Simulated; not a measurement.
# NbC (Niobocarbide, Fm-3m): modes against uniaxial strain along [001], part 2 of 2

Wanted: the shifts of the zone-centre modes of NbC (Niobocarbide, Fm-3m) with strain.

DFT PBEsol, scalar-relativistic, plane waves, PAW; PAW set soft_1.

So far. Step 3 (Tight relaxation): The forces vanish by symmetry and the pressure is 0.007 GPa, within the tolerances set. The cell now holds 11.01 Å³/atom.

## 4. Modes at rest

The force constants come from the linear response of the density to a displacement.

The modes at rest are the reference of the series.

The input, input.yaml:

```yaml
crystal:
  lattice:
    - [0.0, 2.2248818721, 2.2248818721]
    - [2.2248818721, 0.0, 2.2248818721]
    - [2.2248818721, 2.2248818721, 0.0]
  atoms:
    - { symbol: C, position: [0.5, 0.5, 0.5] }
    - { symbol: Nb, position: [0.0, 0.0, 0.0] }
kpoints:
  mp_grid: { grid: [16, 16, 16] }
hamiltonian:
  xc: pbesol
  pseudopotentials: { kind: paw, paw: { folder: soft_1 }, xc_functional: pbe }
scf:
  occupations: { method: methfessel_paxton, width: 0.2 }
output:
  eigenvalues: true
phonons:
  method: dfpt
```

Started as:

```bash
dft run input.yaml --threads 4 --pin off --max-ram 10240MiB --backend cpu --events-out ev --progress --plain --runs-dir out
```

Numbers of over 12 decimals in the logs are rounded to 6 here.

Log:

```text
[...]
Crystal: 2 atoms, lattice volume = 22.027 Å³
Basis set: ecut = 420 eV, 411 PW (Γ), exchange–correlation on 48×48×48 points (8 copies of the dense FFT grid, shifted against one another)
Bands: 13, of which v1, the nominal top of the filled ones, is band 9 counted from 1 (8 counted from 0)
Symmetry: 48 space group operations
k-points: 349 of 4096 (irreducible under 8 space group operations, time reversal used)
[...]
SCF iter   1: F=—  HF=-4745.563180 eV  |F-HF|=—  |Δ(HF+E_count)|=         —  Δρ=1.61e-1  dr2=8.31e0  ethr=3.10e-3  ⟨swp⟩=5.0  Hψ=48704  notcnv=0  defer=3
[...]
SCF iter   9: F=-4743.416643 eV  HF=-4743.416643 eV  |F-HF|=9.09e-13  |Δ(HF+E_count)|=  1.00e-11  S|Δr|=    0.00e0  Δρ=2.93e-8  dr2=2.85e-14  ethr=1.00e-12  ⟨swp⟩=10.4  Hψ=29761  notcnv=0
SCF 1 converged in 9 iterations: F = -4743.416643 eV  dr2 = 2.85e-14
[...]
DFPT response loops at Γ: preconditioner auto → Kerker (q_TF=auto, 2.613 Å⁻¹) (partly filled bands, converged f_vac=0.000); β = 1.00, the filter's whole step (`scf.mixing.beta` (0.50) is not read by the response loops under this deck's `scf.mixing.preconditioner`; to damp them name `kerker` or `kerker_dos`, under which they read `scf.mixing.beta`, and type it under 1.00, their step now; both keys bind the ground state too); Broyden in place of MSR1
SCF converged after 9 iterations
[...]
Free energy (F): -4743.416643 eV
[...]
Internal energy: -4743.416509 eV  (E = F + TS)
E sigma→0 (E₀):  -4743.416610 eV
Entropy (-TS):   -0.000135 eV (-0.067 meV/atom)
Fermi energy:    18.956885 eV
Step filling:    the computed levels leave a gap of 0.0000 eV = 0.0 smearing widths at the electron count; against every level under it full and every level over it empty, smearing changes F+E_penalty+E_count by +0.099 meV and its σ→0 estimate by +0.132 meV
[...]
--- Band table (eV; the first three rows and the last of 349) ---
  k-point 0: bands = [... 5 lower, 17.6166, 17.6166, 17.6166, 18.7622, 18.7622, 18.7622, 19.3332, 19.3332, ... 4 higher]
  k-point 1: bands = [... 5 lower, 17.1550, 17.4555, 17.4555, 18.1584, 18.1584, 19.0272, 20.2985, 20.2985, ... 4 higher]
  k-point 2: bands = [... 5 lower, 16.2644, 16.6671, 16.6671, 18.2258, 18.2258, 19.4049, 21.6099, 21.6099, ... 4 higher]
  k-point 348: bands = [... 5 lower, 14.2763, 14.5435, 14.5435, 20.5402, 20.5402, 22.3040, 24.2757, 24.5431, ... 4 higher]
--- Phonons (Γ-DFPT): 2 representative perturbations + reference, on 349 of 4096 k-points (Σ response iterations 6) ---
  k mesh reduced under 8 symmetry operations, with k and −k counted as one. Each operation leaves every solved perturbation unchanged. A smaller set is not used because it would not reduce the number of displacements times k-points to solve
  ASR residual: 1.545e-5 → 0.000e0 eV/Å²; symmetrization residual: 1.473e-7 eV/Å²
  ASR residual per site (eV/Å²): 9.55e-7 1.54e-5
  Γ frequencies (cm⁻¹): 0.00 0.00 0.00 545.13 545.13 545.13
  non-analytic LO–TO correction: not included (Born effective charges unavailable; polar crystals: no LO–TO splitting at Γ)
```

Wall time 15 s (4 threads of Arm Neoverse N1, shared host); peak memory 0.59 GiB.

The column dr2 measures how far the density is from self-consistency, as an energy; F and HF (Harris–Foulkes) agree once it is small.

This step gave:

| Quantity | Value |
| --- | --- |
| sum-rule residual before enforcement | 1.54e-5 eV/Å² |
| point group | m-3m |
| highest optical mode at the zone centre (no LO-TO term) | 545.1 cm⁻¹ |
| lowest optical zone-centre mode | 545.1 cm⁻¹ |

Patterns of degenerate modes are one choice out of their space. The modes at Γ (shares of kinetic energy by element, %):

| mode | frequency (cm⁻¹) | symmetry | C % | Nb % |
| --- | --- | --- | --- | --- |
| 1 | 0.0 | acoustic | 11 | 89 |
| 2 | 0.0 | acoustic | 11 | 89 |
| 3 | 0.0 | acoustic | 11 | 89 |
| 4 | 545.1 | T1u | 89 | 11 |
| 5 | 545.1 | T1u | 89 | 11 |
| 6 | 545.1 | T1u | 89 | 11 |

Displacements in mode 6 (545.1 cm⁻¹), the largest set to 1:
```
C1   0.00  0.00  1.00
Nb2  0.00  0.00 -0.13
```

Before it was imposed, the acoustic sum rule was missed by 1.5e-5 eV/Å². Small misses are needed for a sound result but don't prove that mesh and cutoff are converged. The lowest optical mode is real, 545 cm⁻¹.

## 5. Relaxation of a member: uniaxial strain of +4 % along [001]

The cell takes a uniaxial strain of +4 % along [001]. The strained length and the angles are held, while the rest of the cell and the atoms relax.

input.yaml, the sections that differ from step 4:

```yaml
crystal:
  lattice:
    - [0.0, 2.2159074621, 2.3138771469]
    - [2.2159074621, 0.0, 2.3138771469]
    - [2.2159074621, 2.2159074621, 0.0]
  atoms:
    - { symbol: C, position: [0.5, 0.5, 0.5] }
    - { symbol: Nb, position: [0.0, 0.0, 0.0] }
  conventional_axes: [[-1, 1, 1], [1, -1, 1], [1, 1, -1]]
output:
  forces: true
  stress: true
  eigenvalues: true
relax:
  adjacent_minimum: "off"
  f_tol: 0.001
  max_steps: 60
  cell: { stress_tol: 0.01, fix: [c, angles] }
# kpoints, hamiltonian, scf: as in step 4
# phonons: removed
```

Log:

```text
[...]
Crystal: 2 atoms, lattice volume = 22.723 Å³
Basis set: ecut = 420 eV, 443 PW (Γ), exchange–correlation on 48×48×48 points (8 copies of the dense FFT grid, shifted against one another)
Bands: 13, of which v1, the nominal top of the filled ones, is band 9 counted from 1 (8 counted from 0)
Symmetry: 16 space group operations
[...]
k-points: 349 of 4096
[...]
k-point 348: bands = [... 5 lower, 14.1979, 14.2724, 17.2624, 17.2624, 20.3068, 21.5305, 21.5305, 24.3555]
--- Relaxed structure (3 steps of the walk, 3 accepted, 1 SCFs on fresh bases) ---
[...]
cell:  # Å, volume = 22.6615 Å³
    - [0, 2.212886, 2.3138771469]
    - [2.212886, 0, 2.3138771469]
    - [2.212886, 2.212886, 0]
  atoms:
    - { symbol: C, position: [0.500000, 0.500000, 0.500000] }
    - { symbol: Nb, position: [0, 0, 0] }
[key lines of the parts left out:]
SCF converged after 5 iterations
Free energy (F): -4743.351575 eV
Fermi energy:    18.389009 eV
P = ⅓ Tr σ = -7.3271 GPa (-73.271 kbar)
```

It took 10 s on 4 threads; peak memory 0.41 GiB.

The steps of the relaxation:

| step | energy less that of the first step (eV) | largest force component (eV/Å) | pressure (GPa) | volume (Å³) |
| --- | --- | --- | --- | --- |
| 1 | 0.0000 | 0.0000 | -8.18 | 22.72 |
| 2 | -0.0003 | 0.0000 | -7.05 | 22.64 |
| 3 | -0.0003 | 0.0000 | -7.32 | 22.66 |
| 4* | -0.0002 | 0.0000 | -7.33 | 22.66 |

Relaxation steps marked * repeat the geometry before them on a plane-wave basis chosen anew for their cell, so energy and pressure can jump there.

The run keeps the 16 symmetry operations that it works with, so distortions that break them were not tested.

| conventional cell, symmetrised | before | after | change |
| --- | --- | --- | --- |
| a (Å) | 3.134 | 3.129 | -0.1 % |
| b (Å) | 3.134 | 3.129 | -0.1 % |
| c (Å) | 4.628 | 4.628 | -0.0 % |
| volume (Å³/atom) | 11.36 | 11.33 | -0.3 % |

Final coordinates:

```
C Nb
1.0
     0.00000    2.21289    2.31388
     2.21289    0.00000    2.31388
     2.21289    2.21289    0.00000
C Nb
1 1
Direct
  0.50000 0.50000 0.50000
  0.00000 0.00000 0.00000
```

This step gave:

| Property | Result |
| --- | --- |
| pressure | -7.327 GPa |
| volume per atom | 11.33 Å³ |

The forces vanish by symmetry.

The cell shrank by 0.3 % in volume.

## 6. Zone-centre modes of the member: uniaxial strain of +4 % along [001]

The zone-centre modes follow for uniaxial strain of +4 % along [001].

input.yaml, the sections that differ from step 5:

```yaml
crystal:
  lattice:
    - [0.0, 2.2128862654, 2.3138771469]
    - [2.2128862654, 0.0, 2.3138771469]
    - [2.2128862654, 2.2128862654, 0.0]
  atoms:
    - { symbol: C, position: [0.5, 0.5, 0.5] }
    - { symbol: Nb, position: [0.0, 0.0, 0.0] }
output:
  eigenvalues: true
phonons:
  method: dfpt
# kpoints, hamiltonian, scf: as in step 5
# relax: removed
```

Log:

```text
zone centre: on kpoints.mp_grid the ground state, and the responses unless they are solved on pairs of k-points, stand on 621 of the mesh's 4096 k-points, reduced under 8 symmetry operations, with k and −k counted as one. Each operation leaves every solved displacement unchanged or reverses it
[...]
Crystal: 2 atoms, lattice volume = 22.661 Å³
Basis set: ecut = 420 eV, 443 PW (Γ), exchange–correlation on 48×48×48 points (8 copies of the dense FFT grid, shifted against one another)
Bands: 13, of which v1, the nominal top of the filled ones, is band 9 counted from 1 (8 counted from 0)
Symmetry: 16 space group operations
k-points: 621 of 4096 (irreducible under 8 space group operations)
[...]
SCF iter   1: F=—  HF=-4745.499617 eV  |F-HF|=—  |Δ(HF+E_count)|=         —  Δρ=1.58e-1  dr2=8.39e0  ethr=3.10e-3  ⟨swp⟩=5.0  Hψ=38831  notcnv=0
[...]
SCF iter   9: F=-4743.351575 eV  HF=-4743.351575 eV  |F-HF|=0.00e0  |Δ(HF+E_count)|=  1.82e-12  S|Δr|=    0.00e0  Δρ=1.10e-7  dr2=1.63e-12  ethr=1.00e-12  ⟨swp⟩=10.0  Hψ=50917  notcnv=0
SCF 1 converged in 9 iterations: F = -4743.351575 eV  dr2 = 1.63e-12
[...]
SCF converged after 9 iterations
[...]
Free energy (F): -4743.351575 eV
[...]
Internal energy: -4743.350266 eV  (E = F + TS)
E sigma→0 (E₀):  -4743.351248 eV
Entropy (-TS):   -0.001309 eV (-0.654 meV/atom)
Fermi energy:    18.389008 eV
[...]
--- Band table (eV; the first three rows and the last of 621) ---
  k-point 0: bands = [... 5 lower, 16.7621, 17.2446, 17.2446, 18.0406, 18.2610, 18.2610, 18.4000, 18.9555, ... 4 higher]
  k-point 1: bands = [... 5 lower, 16.5300, 16.8005, 17.0889, 17.5281, 17.6763, 18.4544, 19.3937, 19.8862, ... 4 higher]
  k-point 2: bands = [... 5 lower, 15.7275, 15.9990, 16.2666, 17.5995, 17.7519, 18.8119, 20.6305, 21.1930, ... 4 higher]
  k-point 620: bands = [... 5 lower, 14.1979, 14.2724, 17.2624, 17.2624, 20.3068, 21.5305, 21.5305, 24.3555, ... 4 higher]
[...]
ASR residual: 5.356e-5 → 0.000e0 eV/Å²; symmetrization residual: 7.759e-7 eV/Å²
  ASR residual per site (eV/Å²): 5.00e-5 5.36e-5
  Γ frequencies (cm⁻¹): 0.00 0.00 0.00 411.96 556.11 556.11
[...]
```

Run time: 36 s. Hardware: 4 threads; peak memory 0.83 GiB; 2.2 min of CPU time.

Numbers from this step:

```
sum-rule residual before enforcement                    : 5.36e-5 eV/Å²
point group                                             : 4/mmm
highest optical mode at the zone centre (no LO-TO term) : 556.1 cm⁻¹
lowest optical zone-centre mode                         : 412.0 cm⁻¹
```

Patterns of degenerate modes are one choice out of their space. The modes at Γ (shares of kinetic energy by element, %):

| mode | frequency (cm⁻¹) | symmetry | C % | Nb % |
| --- | --- | --- | --- | --- |
| 1 | 0.0 | acoustic | 11 | 89 |
| 2 | 0.0 | acoustic | 11 | 89 |
| 3 | 0.0 | acoustic | 11 | 89 |
| 4 | 412.0 | A2u | 89 | 11 |
| 5 | 556.1 | Eu | 89 | 11 |
| 6 | 556.1 | Eu | 89 | 11 |

Displacements in mode 4 (412.0 cm⁻¹), the largest set to 1:
```
C1   0.00  0.00  1.00
Nb2  0.00  0.00 -0.13
```

Displacements in mode 5 (556.1 cm⁻¹), the largest set to 1:
```
C1   1.00  0.00  0.00
Nb2 -0.13  0.00  0.00
```

The lowest optical mode is real, 412 cm⁻¹, and the highest lies at 556.1 cm⁻¹.

Between step 4 and this run (strain 4 %) the value for the highest optical mode at the zone centre (no LO-TO term) moves from 545 cm⁻¹ to 556 cm⁻¹ (+2 %).

## 7. A member of the series: uniaxial strain of -4 % along [001]

The cell takes a uniaxial strain of -4 % along [001]. The strained length and the angles are held, while the rest of the cell and the atoms relax.

input.yaml, the sections that differ from step 6:

```yaml
crystal:
  lattice:
    - [0.0, 2.2351507099, 2.1358865973]
    - [2.2351507099, 0.0, 2.1358865973]
    - [2.2351507099, 2.2351507099, 0.0]
  atoms:
    - { symbol: C, position: [0.5, 0.5, 0.5] }
    - { symbol: Nb, position: [0.0, 0.0, 0.0] }
  conventional_axes: [[-1, 1, 1], [1, -1, 1], [1, 1, -1]]
output:
  forces: true
  stress: true
  eigenvalues: true
relax:
  adjacent_minimum: "off"
  f_tol: 0.001
  max_steps: 60
  cell: { stress_tol: 0.01, fix: [c, angles] }
# kpoints, hamiltonian, scf: as in step 6
# phonons: removed
```

Log:

```text
[...]
Crystal: 2 atoms, lattice volume = 21.341 Å³
Basis set: ecut = 420 eV, 411 PW (Γ), exchange–correlation on 48×48×48 points (8 copies of the dense FFT grid, shifted against one another)
Bands: 13, of which v1, the nominal top of the filled ones, is band 9 counted from 1 (8 counted from 0)
Symmetry: 16 space group operations
[...]
k-points: 349 of 4096
[...]
k-point 348: bands = [... 5 lower, 15.0790, 16.1743, 18.0709, 18.0709, 21.7747, 23.0528, 23.0528, 27.0696, ... 4 higher]
--- Relaxed structure (3 steps of the walk, 3 accepted, 1 SCFs on fresh bases) ---
[...]
cell:  # Å, volume = 21.4165 Å³
    - [0.0, 2.239083, 2.1358865973]
    - [2.239083, 0.0, 2.1358865973]
    - [2.239083, 2.239083, 0.0]
  atoms:
    - { symbol: C, position: [0.5, 0.5, 0.5] }
    - { symbol: Nb, position: [0, 0, 0] }
[key lines of the parts left out:]
SCF converged after 5 iterations
Free energy (F): -4743.329421 eV
Fermi energy:    19.604181 eV
P = ⅓ Tr σ = 11.1660 GPa (111.660 kbar)
```

Elapsed: 11 s, on 4 threads; peak memory 0.42 GiB; 42 s of CPU time.

The steps of the relaxation:

| step | energy less that of the first step (eV) | largest force component (eV/Å) | pressure (GPa) | volume (Å³) |
| --- | --- | --- | --- | --- |
| 1 | 0.0000 | 0.0000 | 12.33 | 21.34 |
| 2 | -0.0002 | 0.0000 | 10.84 | 21.44 |
| 3 | -0.0003 | 0.0000 | 11.16 | 21.42 |
| 4* | -0.0003 | 0.0000 | 11.17 | 21.42 |

Relaxation steps marked * repeat the geometry before them on a plane-wave basis chosen anew for their cell, so energy and pressure can jump there.

Forces are held to the 16 operations that the run works with; a distortion that breaks them can't arise in this run.

| conventional cell, symmetrised | before | after | change |
| --- | --- | --- | --- |
| a (Å) | 3.161 | 3.167 | +0.2 % |
| b (Å) | 3.161 | 3.167 | +0.2 % |
| c (Å) | 4.272 | 4.272 | +0.0 % |
| volume (Å³/atom) | 10.67 | 10.71 | +0.4 % |

The relaxed structure:

```xyz
2
Lattice="0.0000 2.2391 2.1359 2.2391 0.0000 2.1359 2.2391 2.2391 0.0000" Properties=species:S:1:pos:R:3 pbc="T T T"
C     2.2391    2.2391    2.1359
Nb    0.0000    0.0000    0.0000
```

This step gave:

```yaml
pressure: 11.17 GPa
volume_per_atom: 10.71 Å³
```

The forces vanish by symmetry.

## 8. Zone-centre modes of the member: uniaxial strain of -4 % along [001]

The zone-centre modes follow for uniaxial strain of -4 % along [001].

input.yaml, the sections that differ from step 7:

```yaml
crystal:
  lattice:
    - [0.0, 2.2390826116, 2.1358865973]
    - [2.2390826116, 0.0, 2.1358865973]
    - [2.2390826116, 2.2390826116, 0.0]
  atoms:
    - { symbol: C, position: [0.5, 0.5, 0.5] }
    - { symbol: Nb, position: [0.0, 0.0, 0.0] }
output:
  eigenvalues: true
phonons:
  method: dfpt
# kpoints, hamiltonian, scf: as in step 7
# relax: removed
```

Log:

```text
[...]
Crystal: 2 atoms, lattice volume = 21.416 Å³
Basis set: ecut = 420 eV, 411 PW (Γ), exchange–correlation on 48×48×48 points (8 copies of the dense FFT grid, shifted against one another)
Bands: 13, of which v1, the nominal top of the filled ones, is band 9 counted from 1 (8 counted from 0)
Symmetry: 16 space group operations
k-points: 621 of 4096 (irreducible under 8 space group operations)
[...]
k-point 2: bands = [... 5 lower, 16.7603, 17.0324, 17.3414, 18.7266, 18.9143, 20.0260, 22.0028, 22.5051, ... 4 higher]
  k-point 620: bands = [... 5 lower, 15.0790, 16.1743, 18.0709, 18.0709, 21.7747, 23.0528, 23.0528, 27.0696, ... 4 higher]
[...]
ASR residual: 5.921e-5 → 0.000e0 eV/Å²; symmetrization residual: 3.001e-7 eV/Å²
  ASR residual per site (eV/Å²): 2.06e-5 5.92e-5
  Γ frequencies (cm⁻¹): 0.00 0.00 0.00 512.34 512.34 677.01
[...]
[key lines of the parts left out:]
SCF converged after 9 iterations
Free energy (F): -4743.329421 eV
Fermi energy:    19.604181 eV
```

The job ended after 34 s (4 threads; peak memory 0.8 GiB; 2.1 min of CPU time).

This step gave:

```yaml
sum_rule_residual_before_enforcement: 5.92e-5 eV/Å²
highest_optical_mode_at_the_zone_centre_no_lo_to_term: 677.0 cm⁻¹
lowest_optical_zone_centre_mode: 512.3 cm⁻¹
```

Patterns of degenerate modes are one choice out of their space. The modes at Γ (shares of kinetic energy by element, %):

| mode | frequency (cm⁻¹) | symmetry | C % | Nb % |
| --- | --- | --- | --- | --- |
| 1 | 0.0 | acoustic | 11 | 89 |
| 2 | 0.0 | acoustic | 11 | 89 |
| 3 | 0.0 | acoustic | 11 | 89 |
| 4 | 512.3 | Eu | 89 | 11 |
| 5 | 512.3 | Eu | 89 | 11 |
| 6 | 677.0 | A2u | 89 | 11 |

Displacements in mode 5 (512.3 cm⁻¹), the largest set to 1:
```
C1   1.00  0.00  0.00
Nb2 -0.13  0.00  0.00
```

Displacements in mode 6 (677.0 cm⁻¹), the largest set to 1:
```
C1   0.00  0.00  1.00
Nb2  0.00  0.00 -0.13
```

The lowest optical mode is real, 512 cm⁻¹, and the highest lies at 677.0 cm⁻¹.

Between step 4 and this run (strain -4 %) the value for the highest optical mode at the zone centre (no LO-TO term) moves from 545 cm⁻¹ to 677 cm⁻¹ (+24 %).

## 9. The series together

The members are set side by side, also those not shown above.

Stress is positive in compression; energies are extrapolated to zero smearing, and E0 is that at rest; the edges not held and the atoms are relaxed in each cell; all runs use 16×16×16 k points and Methfessel-Paxton smearing of 0.2 eV. State of the crystal along the series:

| strain (%) | stress along the axis (GPa) | free strain along [100] (%) | free strain along [010] (%) | E - E0 (meV/atom) |
| --- | --- | --- | --- | --- |
| -4 | 33.49 | 0.6383 | 0.6383 | 43.67 |
| -3 | 24 | 0.4616 | 0.4616 | 23.69 |
| -2 | 15.21 | 0.3006 | 0.3006 | 10.11 |
| -1 | 7.206 | 0.1482 | 0.1482 | 2.427 |
| 0 | 0.007291 | 0 | 0 | 0 |
| 1 | -6.518 | -0.1379 | -0.1379 | 2.263 |
| 2 | -12.4 | -0.2706 | -0.2706 | 8.794 |
| 3 | -17.55 | -0.4034 | -0.4034 | 19.13 |
| 4 | -21.97 | -0.5392 | -0.5392 | 32.68 |

Optical modes are counted from below at rest and tracked from member to member by their patterns, and modes that stay within 0.3 cm⁻¹ of each other stand once; labels, where given, are those at rest; the edges not held and the atoms are relaxed in each cell; all runs use 16×16×16 k points and Methfessel-Paxton smearing of 0.2 eV. Optical modes along the series:

| strain (%) | optical mode 1 T1u, singlet (cm⁻¹) | optical mode 2 T1u, doublet (cm⁻¹) |
| --- | --- | --- |
| -4 | 677 | 512.3 |
| -3 | 642.7 | 523.9 |
| -2 | 609.7 | 532.9 |
| -1 | 577.4 | 539.8 |
| 0 | 545.1 | 545.1 |
| 1 | 512.3 | 549.4 |
| 2 | 478.7 | 552.6 |
| 3 | 444.9 | 554.8 |
| 4 | 412 | 556.1 |

Value and slope at zero strain of a cubic (a lower polynomial where under five rows exist) through the rows within 2 % of rest. Slopes at rest:

| mode | frequency (cm⁻¹) | shift per percent of strain (cm⁻¹) | shift per GPa of compressive stress (cm⁻¹) |
| --- | --- | --- | --- |
| optical mode 1 T1u, singlet | 545.1 | -32.43 | 4.74 |
| optical mode 2 T1u, doublet | 545.1 | 4.77 | -0.7 |

## 10. Outcome

* members: 9
* highest optical mode at the zone centre (no LO-TO term), at rest: 545.1 cm⁻¹
* Young’s modulus along [001]: 685 GPa
* optical mode 1 T1u, singlet, shift per percent: -32.43 cm⁻¹
* optical mode 2 T1u, doublet, shift per percent: 4.77 cm⁻¹

**Reading.** The stress changes by 6.85 GPa for each percent, a Young’s modulus of 685 GPa along [001]. For each percent the free edge responds with -0.14 %. The strain lowers the symmetry: the level at 545.1 cm⁻¹ splits, into 677.0 and 512.3 cm⁻¹ at -4 %. Within 2 % of rest optical mode 2 T1u, doublet bends away from a straight line, so a single slope holds only near rest. The fastest shift in the table of slopes is -32.4 cm⁻¹ for each percent (optical mode 1 T1u, singlet), or 4.7 cm⁻¹ for each GPa of compressive stress. For small strain, the measured shift of a line that Raman or infrared light can see, divided by its slope, estimates the stress, if the state of stress is of this kind. These are harmonic frequencies at zero temperature: anharmonic shifts, linewidths and thermal expansion are left out. With no gap, or one that is small against the smearing, the frequencies hang on the k mesh and the smearing, most of all near Kohn anomalies. The runs are without spin polarisation, although the cell has an odd electron count. The PAW files were made for PBE; the program adapts parts of them to the functional of the run, but their partial waves stay those of PBE, an approximation that was not tested in this session. Only the zone centre was solved, so an instability at another wavevector cannot show here.

[Logs are printed without paths, hosts, clocks, repeated set-up lines and the standing remarks that a program may print on its own settings, such as how far it seeks lower states.]

[Hosts, paths, dates, database ids (printed as entryN), source tags and the programs' standing remarks are cut or masked in the printed files.]
